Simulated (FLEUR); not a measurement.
Records of electronic-structure calculations.

## Collinear magnetic orders of CeAgSb2 with FLEUR

It takes space group P4/nmm (No. 129, tetragonal). The conventional cell has a = 4.364 Å, b = 4.364 Å, c = 10.722 Å, α = 90.00°, β = 90.00°, γ = 90.00°. Nearest to Ce lie 8 Sb at 3.23 to 3.36 Å and 4 Ag at 3.56 Å. Ag has 4 Sb at 2.87 Å and 4 Ag at 3.09 Å and 4 Ce at 3.56 Å nearest. Nearest to Sb lie 4 Sb at 3.09 Å and 4 Ce at 3.36 Å. Nearest to Sb lie 4 Ag at 2.87 Å and 4 Ce at 3.23 Å. Farther neighbours are not listed.

- method: PBE with U = 6 eV on Ce f; all-electron FLAPW, Dirac cores, scalar-relativistic bands (and 1 further level or step)
- program: FLEUR MaX-R8.1
- settings of one run: kmax 3.6 1/bohr, gmax 10.8 1/bohr, muffin tin radii Ce: 2.8, Ag: 2.64, Sb: 2.64 bohr, lmax Ce: [10, 8], Ag: [10, 8], Sb: [10, 8], hist occupations, smearing width 0.1 eV, mixer Anderson, mixing 0.05, max iterations 120, stop 0.0001 me/bohr³, collinear spin, 8×8×4 k-mesh, double counting FLL, mesh matched on, seeded occupations whole cubic f orbitals, Hund's first rule, starting moments 1 -1 0 0 0 0 0 0 μB
- cost: 3 runs, 1.8 h in all on 4 MPI ranks of Arm Neoverse V1, shared host (the runs of this entry)
- notes: Known weakness: open f shell state may not be lowest. The f shell was seeded by Hund’s rules, so the run need not end in the lowest state; crystal-field states that mix several m can carry less. This is the lowest of 2 finished starts, no proof of the ground state.
- lowest state found: antiferromagnetic (initial antiferro +-)
- largest site spin moment: 1.01 μB
- next finished state: ferromagnetic, 0.142 meV a seeded atom higher
- orbital moment on the atom of largest spin, along its spin (spin–orbit run): -2.89 μB
- spin plus orbital moment: Ce 1.89 μB

The lowest state found is antiferromagnetic, reached from the start antiferro +-, with moments up to 1.01 μB. The two lowest states lie so close that the mesh, the functional or spin–orbit coupling could swap them.

[Hosts, paths, dates, database ids (printed as entryN), source tags and the programs' standing remarks are cut or masked in the printed files.]

[Where a cell is said to come from a database of computed structures, the database is the Materials Project.]
